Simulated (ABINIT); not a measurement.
SiO2 (Quartz), treated twice.

```
Si O
1.0
     4.91580    0.00000    0.00000
    -2.45790    4.25721    0.00000
     0.00000    0.00000    5.40910
Si O
3 6
Direct
  0.53030 0.00000 0.33333
  0.00000 0.53030 0.66667
  0.46970 0.46970 0.00000
  0.14620 0.41420 0.88100
  0.58580 0.73200 0.21433
  0.26800 0.85380 0.54767
  0.41420 0.14620 0.11900
  0.73200 0.58580 0.78567
  0.85380 0.26800 0.45233
```

The cell and positions come from the Crystallography Open Database and are kept as given unless a step says otherwise.

The first (ABINIT, G0W0 on LDA, norm-conserving files, 3×3×2 mesh, 201 bands, screening to 106.1 eV, Godby-Needs plasmon pole) moved the gap on the mesh from 5.80 eV to 8.74 eV.

What gap does the second give (ABINIT, G0W0 on LDA, norm-conserving files, 3×3×2 mesh, 201 bands, screening to 106.1 eV, contour deformation)?

8.75 eV, that is +0.01 eV from the first. These two treatments agree here; that need not hold for other pole counts or grids.

The 3×3×2 mesh is coarse for this cell, which bears on the long-range parts of exchange and screening.

Wall times in the study that this comes from, which may hold more runs than are used here (ABINIT, LDA, SiO2, 9 atoms, cutoff 36 Ha), all on 4 MPI ranks of Arm Neoverse V1, shared host:

| run | k-mesh | bands | screening cutoff | frequencies | wall time |
| --- | --- | --- | --- | --- | --- |
| SCF | 6×6×4 | – | – | – | 76 s |
| states at fixed density | 3×3×2 | 221 | – | – | 2.7 min |
| screening | 3×3×2 | 201 | 3.9 Ha | plasmon pole | 2 min |
| G0W0 self-energy | 3×3×2 | 201 | 3.9 Ha | plasmon pole | 4.7 min |
| screening | 3×3×2 | 201 | 3.9 Ha | – | 2.5 min |
| G0W0 self-energy | 3×3×2 | 201 | 3.9 Ha | contour deformation | 2.8 min |

Each time is that of one step. Some steps read the files of earlier runs, which need not all be listed here.

[Paths, hosts, dates, memory and timing lines, banners, echoed tables and standing remarks are left out of the program output.]

[Logs are printed without paths, hosts, clocks, repeated set-up lines and the standing remarks that a program may print on its own settings, such as how far it seeks lower states.]

[Runs of the session that timed out or met a known fault of the program may be left out.]

[Hosts, paths, dates, database ids (printed as entryN), source tags and the programs' standing remarks are cut or masked in the printed files.]

[G0W0 gaps are taken among the corrected bands and points alone; a level outside them can change the order at an edge.]

[Where the unnamed code stands beside ABINIT at settings called matched, ABINIT's density can come from a denser mesh and the files from another edition; pairs whose starting gaps differed by over 0.03 eV were left out, so agreement reads better than it is.]
